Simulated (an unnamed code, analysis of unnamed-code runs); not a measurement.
**Charge state −2 of N_i (6-fold void) in AlN (P6_3mc)**

How does the lattice of AlN (P6_3mc) respond to N_i (6-fold void) at charge −2, and which states lie at the filling edge? The model is a cell of 72 host atoms with 1 N put in.

Method: plane-wave PAW DFT, PBE; relaxation and single points of a defect supercell at fixed charge in a uniform background, in the unnamed code.

## Step 1: The structure

The cell holds 73 atoms: 36 Al and 37 N. Cell: a = 9.389 Å, b = 9.389 Å, c = 10.035 Å, α = 90.0°, β = 90.0°, γ = 120.0°. It derives from AlN (space group P6_3mc). Nearest the centre at fractional (0.667, 0.667, 0.345): N73 at 0.00 Å, N67 at 2.04 Å, Al65 at 2.04 Å, Al41 at 2.04 Å, N43 at 2.04 Å, Al33 at 2.04 Å, N35 at 2.04 Å, N68 at 2.38 Å. The cell carries charge −2.

Structure file:

```xyz
73
Lattice="9.3893 0.0000 0.0000 -4.6946 8.1313 0.0000 0.0000 0.0000 10.0348" Properties=species:S:1:pos:R:3 pbc="T T T"
Al    1.5649    0.9035    2.5049
Al    0.0000    1.8070    5.0136
N     1.5649    0.9035    4.4192
N     0.0000    1.8070    1.9104
Al    1.5649    0.9035    7.5223
Al    0.0000    1.8070   10.0310
N     1.5649    0.9035    9.4366
N     0.0000    1.8070    6.9279
Al    0.0000    3.6139    2.5049
Al   -1.5649    4.5174    5.0136
N     0.0000    3.6139    4.4192
N    -1.5649    4.5174    1.9104
Al    0.0000    3.6139    7.5223
Al   -1.5649    4.5174   10.0310
N     0.0000    3.6139    9.4366
N    -1.5649    4.5174    6.9279
Al   -1.5649    6.3244    2.5049
Al   -3.1298    7.2279    5.0136
N    -1.5649    6.3244    4.4192
N    -3.1298    7.2279    1.9104
Al   -1.5649    6.3244    7.5223
Al   -3.1298    7.2279   10.0310
N    -1.5649    6.3244    9.4366
N    -3.1298    7.2279    6.9279
Al    4.6946    0.9035    2.5049
Al    3.1298    1.8070    5.0136
N     4.6946    0.9035    4.4192
N     3.1298    1.8070    1.9104
Al    4.6946    0.9035    7.5223
Al    3.1298    1.8070   10.0310
N     4.6946    0.9035    9.4366
N     3.1298    1.8070    6.9279
Al    3.1298    3.6139    2.5049
Al    1.5649    4.5174    5.0136
N     3.1298    3.6139    4.4192
N     1.5649    4.5174    1.9104
Al    3.1298    3.6139    7.5223
Al    1.5649    4.5174   10.0310
N     3.1298    3.6139    9.4366
N     1.5649    4.5174    6.9279
Al    1.5649    6.3244    2.5049
Al    0.0000    7.2279    5.0136
N     1.5649    6.3244    4.4192
N     0.0000    7.2279    1.9104
Al    1.5649    6.3244    7.5223
Al    0.0000    7.2279   10.0310
N     1.5649    6.3244    9.4366
N     0.0000    7.2279    6.9279
Al    7.8244    0.9035    2.5049
Al    6.2595    1.8070    5.0136
N     7.8244    0.9035    4.4192
N     6.2595    1.8070    1.9104
Al    7.8244    0.9035    7.5223
Al    6.2595    1.8070   10.0310
N     7.8244    0.9035    9.4366
N     6.2595    1.8070    6.9279
Al    6.2595    3.6139    2.5049
Al    4.6946    4.5174    5.0136
N     6.2595    3.6139    4.4192
N     4.6946    4.5174    1.9104
Al    6.2595    3.6139    7.5223
Al    4.6946    4.5174   10.0310
N     6.2595    3.6139    9.4366
N     4.6946    4.5174    6.9279
Al    4.6946    6.3244    2.5049
Al    3.1298    7.2279    5.0136
N     4.6946    6.3244    4.4192
N     3.1298    7.2279    1.9104
Al    4.6946    6.3244    7.5223
Al    3.1298    7.2279   10.0310
N     4.6946    6.3244    9.4366
N     3.1298    7.2279    6.9279
N     3.1298    5.4209    3.4620
```

Screening for the image-charge correction: ε∞ = (4.49, 4.49, 4.72), ε0 = (8.15, 8.15, 9.65), computed on the host (DFPT, PBEsol, on the r2SCAN cell), and a cell off the functional's own equilibrium shifts the ionic part.

The cell's shortest repeat is 9.4 Å.

The run is spin-polarised, with the moment locked to 1 μB.

## Step 2: Relaxing the atoms, PBE

Random displacements of about 0.05 Å break the site symmetry at the start, so that the relaxation can reach a distorted minimum if there is one. Forces are taken at the zone centre alone. The cell holds 2 electrons more than the neutral one, with a uniform background that keeps it neutral on the whole. The electron count is odd, so at least one spin is unpaired; this run locks the moment at 1 μB.

Contents of qm2_M1.relax_smeared/input.yaml:

```yaml
crystal:
  lattice:
    - [3.12975696, 3.0e-08, 0.0]
    - [-1.5648785, 2.71044902, 0.0]
    - [0.0, 0.0, 5.0174033]
  atoms:
    - { symbol: Al, position: [0.66666667, 0.33333333, 0.49923537] }
    - { symbol: Al, position: [0.33333333, 0.66666667, 0.99923537] }
    - { symbol: "N", position: [0.66666667, 0.33333333, 0.88076463] }
    - { symbol: "N", position: [0.33333333, 0.66666667, 0.38076463] }
  supercell: [3, 3, 2]
  defects:
    - { interstitial: { symbol: "N", position: [0.666667, 0.666667, 0.345] } }
total_charge: -2
basis:
  ecutwfc: 420
  xc_grid: 2
hamiltonian:
  xc: pbe
  pseudopotentials: { kind: paw, paw: { folder: soft_1 } }
kpoints:
  mp_grid: { grid: [1, 1, 1] }
magnetization:
  spin_polarized: true
  initial_magnetization: 1
  spin_locking: { lock_magnetization: hard }
scf:
  occupations: { method: fermi_dirac, width: 0.01 }
  max_iter: 80
output:
  forces: true
  charged_corrections: { epsilon: [4.49, 4.49, 4.72], static_epsilon: [8.15, 8.15, 9.65] }
relax:
  f_tol: 0.01
  max_steps: 80
  random_displacement: { amplitude: 0.05, seed: 337 }
checkpoint:
  write: "../qm2_M1.relax_smeared.run"
  compress: false
  write_wavefunctions: true
  write_every: 100000
```

On the command line:

```sh
$ dft run input.yaml --threads 4 --pin off --max-ram 7536MiB --backend cpu --events-out ev --progress --plain --runs-dir out
```

Numbers of over 12 decimals in the logs are rounded to 6 here.

The program printed:

```text
[... repeated set-up lines and file paths are left out, and long positions are rounded to six places ...]
Engine: dft, aarch64-unknown-linux-gnu
Pseudopotentials: kind: paw
Pseudopotential: Al, paw, valence charge 3, recommended cutoff 420 eV (normal), soft_1/Al.paw
Pseudopotential: N, paw, valence charge 5, recommended cutoff 420 eV (normal), soft_1/N.paw
Functional definition: PBE
  parameter kappa = 0.804
  parameter beta = 0.066725
  exchange = pbe_x(kappa = kappa, mu = beta*pi^2/3)
  correlation = pbe_c(beta = beta)
Crystal: 73 atoms, lattice volume = 766.132 Å³
Basis set: ecut = 420 eV, 14913 PW (Γ), exchange–correlation on 128×128×144 points (8 copies of the dense FFT grid, shifted against one another)
Bands: 221, of which v1, the nominal top of the filled ones, is band 148 counted from 1 (147 counted from 0)
Symmetry: 1 space group operations
k-points: 1
Non-local potential: Al, projectors of the file, l = 0: 2, l = 1: 2, l = 2: 1
Non-local potential: N, projectors of the file, l = 0: 2, l = 1: 2, l = 2: 1
PAW form: soft (Blöchl's): semilocal exchange-correlation on the pseudo side does not see the compensation charge
PAW one-centre angular grid: Al, 110 points (default); XC on 64 Gauss nodes
PAW one-centre angular grid: N, 110 points (default); XC on 64 Gauss nodes
Initial density: superposition of atomic densities (chi_scale 0.1, normalization cell, long waves kept (reshape's long-wave potential 0.18 eV rms))
Starting moments: Σ|m| = 1 μB on 73 of 73 sites
Initial wavefunctions: pseudopotential atomic-orbital guess
Functional: x = pbe(κ = 0.804, μ = 0.219515), c = pbe(β = 0.066725)
SCF iter   1: F=—  HF=-33670.938955 eV  |F-HF|=—  |Δ(HF+E_count)|=         —  Δρ=6.68e-2 (↑6.68e-2 ↓6.62e-2)  dr2=1.67e2  dr2_m=4.45e-1  M=1.000 μB ∫|m|=1.017 μB  β_m=0.30  ethr=3.10e-3  ⟨swp⟩=6.0  Hψ=1944  notcnv=0  defer=2
preconditioner: auto → Resta (q_TF=auto, 2.327 Å⁻¹)  ε∞=3.7  [insulator: Δε(μ)=0.142 eV  Ē_g=13.934 eV  σ=0.010 eV  W_gap=1.00  n_scr=162 (ndim 8)  ℏωp=23.0 eV  f_vac=0.000  D(μ)=0.17/eV (n_scr^D=0)  ε∞_Penn≈3.7]
spin=Collinear: Resta preconditioning applied to the charge; magnetization (m = ρ↑ − ρ↓) channel mixes plain (no charge-response kernel on spin).
SCF iter   2: F=—  HF=-33633.486604 eV  |F-HF|=—  |Δ(HF+E_count)|=    3.75e1  Δρ=3.25e-2 (↑3.23e-2 ↓3.25e-2)  dr2=3.93e1  dr2_m=1.92e-1  M=1.000 μB ∫|m|=1.024 μB  β_m=0.43  ethr=3.10e-3  ⟨swp⟩=2.0  Hψ=814  notcnv=0  defer=138
SCF iter   3: F=—  HF=-33623.403369 eV  |F-HF|=—  |Δ(HF+E_count)|=    1.01e1  Δρ=1.89e-2 (↑1.39e-2 ↓1.89e-2)  dr2=7.39e0  dr2_m=2.30e-1  M=1.000 μB ∫|m|=2.063 μB  β_m=0.71  ethr=3.10e-3  ⟨swp⟩=3.0  Hψ=800  notcnv=0  defer=136
SCF iter   4: F=—  HF=-33624.702905 eV  |F-HF|=—  |Δ(HF+E_count)|=    1.30e0  Δρ=1.54e-2 (↑1.33e-2 ↓1.54e-2)  dr2=9.57e0  dr2_m=4.44e-2  M=1.000 μB ∫|m|=1.133 μB  β_m=0.63  ethr=2.50e-3  ⟨swp⟩=3.0  Hψ=621  notcnv=0  defer=136
SCF iter   5: F=—  HF=-33623.602602 eV  |F-HF|=—  |Δ(HF+E_count)|=    1.10e0  Δρ=1.04e-2 (↑4.95e-3 ↓1.04e-2)  dr2=3.65e0  dr2_m=6.10e-2  M=1.000 μB ∫|m|=1.195 μB  β_m=0.69  ethr=2.50e-3  ⟨swp⟩=2.5  Hψ=735  notcnv=0  defer=136
SCF iter   6: F=—  HF=-33623.277193 eV  |F-HF|=—  |Δ(HF+E_count)|=   3.25e-1  Δρ=7.87e-3 (↑3.01e-3 ↓7.87e-3)  dr2=1.85e0  dr2_m=4.49e-2  M=1.000 μB ∫|m|=1.198 μB  β_m=0.68  ethr=1.24e-3  ⟨swp⟩=2.0  Hψ=518  notcnv=0  defer=136
SCF iter   7: F=—  HF=-33623.094817 eV  |F-HF|=—  |Δ(HF+E_count)|=   1.82e-1  Δρ=5.30e-3 (↑1.77e-3 ↓5.30e-3)  dr2=7.83e-1  dr2_m=2.34e-2  M=1.000 μB ∫|m|=1.200 μB  β_m=0.78  ethr=6.27e-4  ⟨swp⟩=2.0  Hψ=313  notcnv=0  defer=136
SCF iter   8: F=—  HF=-33623.008768 eV  |F-HF|=—  |Δ(HF+E_count)|=   8.60e-2  Δρ=4.51e-3 (↑5.75e-4 ↓4.51e-3)  dr2=2.36e-1  dr2_m=4.44e-2  M=1.000 μB ∫|m|=1.918 μB  β_m=0.64  ethr=2.65e-4  ⟨swp⟩=2.0  Hψ=635  notcnv=0  defer=136
SCF iter   9: F=—  HF=-33623.013412 eV  |F-HF|=—  |Δ(HF+E_count)|=   4.64e-3  Δρ=4.22e-3 (↑3.19e-4 ↓4.22e-3)  dr2=2.28e-1  dr2_m=3.56e-2  M=1.000 μB ∫|m|=2.002 μB  β_m=0.82  ethr=8.00e-5  ⟨swp⟩=1.5  Hψ=309  notcnv=0  defer=136
SCF iter  10: F=—  HF=-33623.019994 eV  |F-HF|=—  |Δ(HF+E_count)|=   6.58e-3  Δρ=3.83e-3 (↑2.28e-4 ↓3.83e-3)  dr2=2.15e-1  dr2_m=2.52e-2  M=1.000 μB ∫|m|=1.511 μB  β_m=0.60  ethr=7.72e-5  ⟨swp⟩=3.0  Hψ=472  notcnv=0  defer=136
SCF iter  11: F=—  HF=-33623.016859 eV  |F-HF|=—  |Δ(HF+E_count)|=   3.13e-3  Δρ=2.87e-3 (↑1.09e-4 ↓2.87e-3)  dr2=1.25e-1  dr2_m=1.42e-2  M=1.000 μB ∫|m|=1.576 μB  β_m=0.70  ethr=7.30e-5  ⟨swp⟩=1.0  Hψ=510  notcnv=0  defer=136
SCF iter  12: F=—  HF=-33623.014196 eV  |F-HF|=—  |Δ(HF+E_count)|=   2.66e-3  Δρ=1.05e-3 (↑1.09e-4 ↓1.05e-3)  dr2=1.81e-2  dr2_m=1.80e-3  M=1.000 μB ∫|m|=1.707 μB  β_m=0.66  ethr=4.23e-5  ⟨swp⟩=1.5  Hψ=309  notcnv=0  defer=136
SCF iter  13: F=—  HF=-33623.014573 eV  |F-HF|=—  |Δ(HF+E_count)|=   3.77e-4  Δρ=1.46e-3 (↑5.21e-5 ↓1.46e-3)  dr2=3.38e-2  dr2_m=3.61e-3  M=1.000 μB ∫|m|=1.938 μB  β_m=0.53  ethr=6.14e-6  ⟨swp⟩=2.0  Hψ=427  notcnv=0  defer=136
SCF iter  14: F=—  HF=-33623.014262 eV  |F-HF|=—  |Δ(HF+E_count)|=   3.11e-4  Δρ=1.09e-3 (↑5.75e-5 ↓1.09e-3)  dr2=1.70e-2  dr2_m=2.12e-3  M=1.000 μB ∫|m|=1.735 μB  β_m=0.45  ethr=6.14e-6  ⟨swp⟩=2.0  Hψ=422  notcnv=0  defer=136
SCF iter  15: F=—  HF=-33623.014066 eV  |F-HF|=—  |Δ(HF+E_count)|=   1.96e-4  Δρ=7.37e-4 (↑2.30e-5 ↓7.37e-4)  dr2=7.95e-3  dr2_m=9.53e-4  M=1.000 μB ∫|m|=1.755 μB  β_m=0.46  ethr=5.77e-6  ⟨swp⟩=1.0  Hψ=408  notcnv=0  defer=136
SCF iter  16: F=—  HF=-33623.013906 eV  |F-HF|=—  |Δ(HF+E_count)|=   1.60e-4  Δρ=2.16e-4 (↑1.21e-5 ↓2.16e-4)  dr2=6.65e-4  dr2_m=8.29e-5  M=1.000 μB ∫|m|=1.793 μB  β_m=0.73  ethr=2.70e-6  ⟨swp⟩=1.5  Hψ=309  notcnv=0  defer=136
SCF iter  17: F=—  HF=-33623.014679 eV  |F-HF|=—  |Δ(HF+E_count)|=   7.73e-4  Δρ=5.02e-5 (↑5.56e-6 ↓5.02e-5)  dr2=4.62e-5  dr2_m=4.24e-6  M=1.000 μB ∫|m|=1.814 μB  β_m=0.70  ethr=2.25e-7  ⟨swp⟩=2.0  Hψ=455  notcnv=0  defer=136
SCF iter  18: F=—  HF=-33623.014679 eV  |F-HF|=—  |Δ(HF+E_count)|=   3.42e-9  Δρ=3.37e-5 (↑3.72e-6 ↓3.37e-5)  dr2=1.81e-5  dr2_m=1.94e-6  M=1.000 μB ∫|m|=1.811 μB  β_m=0.66  ethr=1.57e-8  ⟨swp⟩=2.0  Hψ=419  notcnv=0  defer=136
SCF iter  19: F=-33623.014679 eV  HF=-33623.014679 eV  |F-HF|=4.94e-8  |Δ(HF+E_count)|=   2.51e-7  Δρ=3.99e-6 (↑1.34e-6 ↓3.99e-6)  dr2=1.14e-7  dr2_m=2.68e-8  M=1.000 μB ∫|m|=1.808 μB  ethr=8.47e-10  ⟨swp⟩=2.0  Hψ=1016  notcnv=0
SCF 1 converged in 19 iterations: F = -33623.014679 eV  dr2 = 1.14e-7
  greatest PAW one-centre occupation: 0.853 electrons in one spin orbital (limit 2), on the N atom at site 72 (counted from 0), in its partial waves of l = 0
relax step   1: F+E_penalty+E_count = -33623.01467878 eV  Δ(F+E_penalty+E_count) = +0.000e0 eV  max|allowed force component| = 4.583e0 eV/Å  Δτ_max = 0.0000 Å  (19 SCF iters, dr2 threshold 2.50e-6 eV, accepted)
[... the SCF cycles and remarks between the steps are left out from here to the last step ...]
relax step   2: F+E_penalty+E_count = -33627.35633972 eV  Δ(F+E_penalty+E_count) = -4.342e0 eV  max|allowed force component| = 3.198e0 eV/Å  Δτ_max = 0.1998 Å  (7 SCF iters, dr2 threshold 1.00e-4 eV, accepted)
relax step   3: F+E_penalty+E_count = -33628.73196775 eV  Δ(F+E_penalty+E_count) = -1.376e0 eV  max|allowed force component| = 1.839e0 eV/Å  Δτ_max = 0.1949 Å  (8 SCF iters, dr2 threshold 1.00e-4 eV, accepted)
relax step   4: F+E_penalty+E_count = -33629.04665928 eV  Δ(F+E_penalty+E_count) = -3.147e-1 eV  max|allowed force component| = 9.530e-1 eV/Å  Δτ_max = 0.2000 Å  (6 SCF iters, dr2 threshold 1.00e-4 eV, accepted)
relax step   5: F+E_penalty+E_count = -33629.00921205 eV  Δ(F+E_penalty+E_count) = +3.745e-2 eV  max|allowed force component| = 8.340e-1 eV/Å  Δτ_max = 0.1934 Å  (7 SCF iters, dr2 threshold 1.00e-4 eV, rejected (line search))
relax step   6: F+E_penalty+E_count = -33629.15343479 eV  Δ(F+E_penalty+E_count) = -1.068e-1 eV  max|allowed force component| = 1.827e-1 eV/Å  Δτ_max = 0.0967 Å  (9 SCF iters, accepted)
relax step   7: F+E_penalty+E_count = -33629.11070675 eV  Δ(F+E_penalty+E_count) = +4.273e-2 eV  max|allowed force component| = 5.900e-1 eV/Å  Δτ_max = 0.1000 Å  (8 SCF iters, dr2 threshold 2.09e-6 eV, rejected (line search))
relax step   8: F+E_penalty+E_count = -33629.16113265 eV  Δ(F+E_penalty+E_count) = -7.698e-3 eV  max|allowed force component| = 3.572e-2 eV/Å  Δτ_max = 0.0337 Å  (8 SCF iters, accepted)
relax step   9: F+E_penalty+E_count = -33629.16170359 eV  Δ(F+E_penalty+E_count) = -5.709e-4 eV  max|allowed force component| = 1.914e-2 eV/Å  Δτ_max = 0.0067 Å  (7 SCF iters, accepted)
SCF iter   1: F=—  HF=-33629.161032 eV  |F-HF|=—  |Δ(HF+E_count)|=         —  Δρ=4.73e-5 (↑4.01e-5 ↓4.73e-5)  dr2=4.97e-5  dr2_m=2.46e-6  M=1.000 μB ∫|m|=1.097 μB  β_m=0.30  ethr=2.17e-7  ⟨swp⟩=4.0  Hψ=1026  notcnv=0  defer=139
SCF iter   2: F=—  HF=-33629.161774 eV  |F-HF|=—  |Δ(HF+E_count)|=   7.42e-4  Δρ=3.31e-5 (↑2.81e-5 ↓3.31e-5)  dr2=2.40e-5  dr2_m=1.35e-6  M=1.000 μB ∫|m|=1.097 μB  β_m=0.62  ethr=1.68e-8  ⟨swp⟩=1.0  Hψ=510  notcnv=0  defer=139
SCF iter   3: F=—  HF=-33629.161769 eV  |F-HF|=—  |Δ(HF+E_count)|=   5.07e-6  Δρ=8.48e-6 (↑6.31e-6 ↓8.48e-6)  dr2=1.25e-6  dr2_m=6.25e-8  M=1.000 μB ∫|m|=1.097 μB  β_m=0.59  ethr=8.14e-9  ⟨swp⟩=2.0  Hψ=596  notcnv=0  defer=139
SCF iter   4: F=—  HF=-33629.161769 eV  |F-HF|=—  |Δ(HF+E_count)|=   1.58e-7  Δρ=2.40e-6 (↑2.16e-6 ↓2.40e-6)  dr2=1.02e-7  dr2_m=7.41e-9  M=1.000 μB ∫|m|=1.097 μB  β_m=0.78  ethr=4.25e-10  ⟨swp⟩=2.0  Hψ=597  notcnv=0  defer=139
SCF iter   5: F=-33629.161769 eV  HF=-33629.161769 eV  |F-HF|=1.95e-8  |Δ(HF+E_count)|=   1.35e-8  Δρ=1.11e-6 (↑7.29e-7 ↓1.11e-6)  dr2=2.58e-8  dr2_m=9.58e-10  M=1.000 μB ∫|m|=1.097 μB  ethr=3.39e-11  ⟨swp⟩=3.0  Hψ=1039  notcnv=0
SCF 10 converged in 5 iterations: F = -33629.161769 eV  dr2 = 2.58e-8
relax step  10: F+E_penalty+E_count = -33629.16176884 eV  Δ(F+E_penalty+E_count) = -6.526e-5 eV  max|allowed force component| = 6.248e-3 eV/Å  Δτ_max = 0.0015 Å  (5 SCF iters, accepted)
NSCF: frozen V_eff on 1 k-points
the band table was solved once a step of the walk had ended and its energy, with any forces and stress, was formed, with the checks that follow a solve (2248 applications of the Hamiltonian). They found nothing against the state; [...]
SCF converged after 5 iterations
Magnetization: 1.0000 μB (148.0000 up, 147.0000 down)
Absolute magnetization: 1.1003 μB (∫|ρ↑−ρ↓|, with the PAW one-centre terms)
Spin contamination: 0.0027 ħ² per cell (⟨S²⟩ above its minimum at these occupations)
Per-site moments (μB) at R_I (Å): [(2.1997954851382552e-5, 0.784501), (-3.341888868622341e-5, 0.778204), (0.000351148, 0.773554), [... 70 left out ...]
Free energy (F): -33629.161769 eV
Harris-Foulkes:  -33629.161769 eV  (|F-HF|=1.95e-8)
Internal energy: -33629.161769 eV  (E = F + TS)
E sigma→0 (E₀):  -33629.161769 eV
Fermi energy:    9.311462 (↑ 9.932927, ↓ 9.149924) eV
--- Per-component energies (eV) ---
  E_band       = 572.235437
  E_kinetic    = 5801.024593
  E_local      = -7886.355344  (includes V_loc(G=0)·N_el)
  E_nonlocal   = 1636.937145
  E_hartree    = 2928.818940
  E_xc         = -3642.207500
  E_vxc        = -3949.205068  (∫ρ·V_xc dr)
  E_paw        = -21651.236440  (= ΣΔE_a)
  E_vpaw       = -887.835813  (= ΣTr[D̂ρ^β])
  E_aug_tail   = 0.032637  (compensation charges beyond the density's cutoff)
  E_ewald      = -10816.175800
  E_smearing   = -0.000000  (= −TS)
  E_closure    = -0.000000  (closes the sum)
  E_deformation_potential = -33.993777  (in the stress; not in F)
  Σ components = -33629.161769   (vs F -33629.161769, Δ=0.00e0)
--- Forces (eV/Å), atoms counted from 1 ---
  atom   1  Al     0.00022890    -0.00047586    -0.00045652
  atom   2  Al     0.00051206    -0.00021518    -0.00008098
  [... 30 atoms left out ...]
  atom  33  Al     0.00035391    -0.00076076     0.00010113
  [... 1 atom left out ...]
  atom  35  N     -0.00029877    -0.00136757    -0.00001940
  [... 5 atoms left out ...]
  atom  41  Al    -0.00026506     0.00049463    -0.00042066
  [... 1 atom left out ...]
  atom  43  N     -0.00624837     0.00367918     0.00370755
  [... 16 atoms left out ...]
  atom  60  N      0.00029552    -0.00030493     0.00066819
  [... 4 atoms left out ...]
  atom  65  Al     0.00198143    -0.00008147     0.00007540
  atom  66  Al    -0.00499165    -0.00118688     0.00100420
  atom  67  N      0.00071619     0.00161796    -0.00047633
  atom  68  N      0.00072662     0.00062911    -0.00015175
  [... 4 atoms left out ...]
  atom  73  N      0.00490513    -0.00391676    -0.00390837
  max |Σ_I F_I| component: 7.13e-5 eV/Å
--- Charged-cell corrections in eV (Makov–Payne, q = -2.000 e, ε = [8.150, 8.150, 9.650]) ---
  F (periodic)     = -33629.161769  (uncorrected; the corrections below are reported, never added to it)
  E_corr1          = +1.043158  (monopole, q²α_M/2ε̄L, of the cell on which ε is isotropic)
  F Makov-Payne    = -33628.118611  (F + E_corr1; no measured alignment; for a localised charge, not one spread in a band: unchecked)
  no potential alignment in this run, which stands beside a crystal: run the host's input off dft write-host-input, and read the two finished runs by dft place-levels (neither reads a slab, a wire or a sheet, whose cell leaves a vacuum)
--- Band table (eV) ---
  k-point 0 ↑: bands = ["-8.2035", "-7.6260", "-7.1712", "-7.0192", [... 213 left out ...] "17.7346", "17.7466", "17.8771", "17.9825"]
  k-point 0 ↓: bands = ["-8.1122", "-7.4125", "-7.1638", "-6.9778", [... 213 left out ...] "17.7420", "17.7635", "17.8870", "17.9969"]
--- Relaxed structure (10 steps of the walk, 8 accepted, 0 SCFs on fresh bases) ---
  F+E_penalty+E_count = -33629.16176884 eV   max|allowed force component| = 6.248e-3 eV/Å
  atoms:
    - { symbol: Al, position: [0.222671, 0.110192, 0.248722] }
    - { symbol: Al, position: [0.112812, 0.220036, 0.495298] }
    [... 30 atoms left out ...]
    - { symbol: Al, position: [0.559675, 0.459349, 0.260358] }
    [... 1 atom left out ...]
    - { symbol: N, position: [0.551102, 0.415527, 0.451242] }
    [... 5 atoms left out ...]
    - { symbol: Al, position: [0.559173, 0.773681, 0.252715] }
    [... 1 atom left out ...]
    - { symbol: N, position: [0.539109, 0.793717, 0.451538] }
    [... 16 atoms left out ...]
    - { symbol: N, position: [0.779249, 0.553616, 0.186902] }
    [... 4 atoms left out ...]
    - { symbol: Al, position: [0.873509, 0.773192, 0.260356] }
    - { symbol: Al, position: [0.771133, 0.869749, 0.488551] }
    - { symbol: N, position: [0.917332, 0.781730, 0.451250] }
    - { symbol: N, position: [0.781295, 0.898260, 0.179017] }
    [... 4 atoms left out ...]
    - { symbol: N, position: [0.654982, 0.677927, 0.368442] }
```

Elapsed: 86 s, on 4 threads of Arm Neoverse V1, shared host; peak memory 1.2 GiB.

Step by step:

```
step  energy less that of the first step (eV)  largest force component (eV/Å)
   1                                   0.0000                          4.5832
   2                                  -4.3417                          3.1976
   3                                  -5.7173                          1.8387
   4                                  -6.0320                          0.9530
   5                                  -5.9945                          0.8339
   6                                  -6.1388                          0.1827
   7                                  -6.0960                          0.5900
   8                                  -6.1465                          0.0357
   9                                  -6.1470                          0.0191
  10                                  -6.1471                          0.0062
```

Relaxation steps 5, 7 were tried and not accepted.

The atoms that moved most (Å, from the sites as typed, ahead of the random displacement, the mean shift of all atoms taken out):

```
atom      dx      dy      dz  length
 N73  -0.168   0.097   0.240   0.309
 N43  -0.235   0.135   0.117   0.295
 N67   0.243   0.038   0.114   0.271
 N35   0.089  -0.229   0.114   0.271
Al66   0.022  -0.150  -0.106   0.185
Al34   0.141   0.056  -0.106   0.185
Al65  -0.128  -0.032   0.113   0.174
Al33  -0.037   0.127   0.113   0.174
```

The largest force component ends at 0.0062 eV/Å, within the tolerance of 0.01 eV/Å. The energy fell by 6.15 eV, counted from the randomly displaced start.

Neighbours of N73 at the end:

```
atom  distance (Å)
Al41         1.943
Al66         1.980
Al34         1.981
 N43         2.060
Al65         2.086
Al33         2.086
 N67         2.304
 N35         2.304
Al58         2.357
```

(Part 1 of 2 ends here.)

[Logs are printed without paths, hosts, clocks, repeated set-up lines and the standing remarks that a program may print on its own settings, such as how far it seeks lower states.]

[Hosts, paths, dates, database ids (printed as entryN), source tags and the programs' standing remarks are cut or masked in the printed files.]

[A defect's name tells the site on which it was built; relaxed atoms can leave that site.]

[For some hosts the program warned that the k-mesh of the response run may be too coarse for force constants and the static dielectric constant; such warnings are not shown here.]
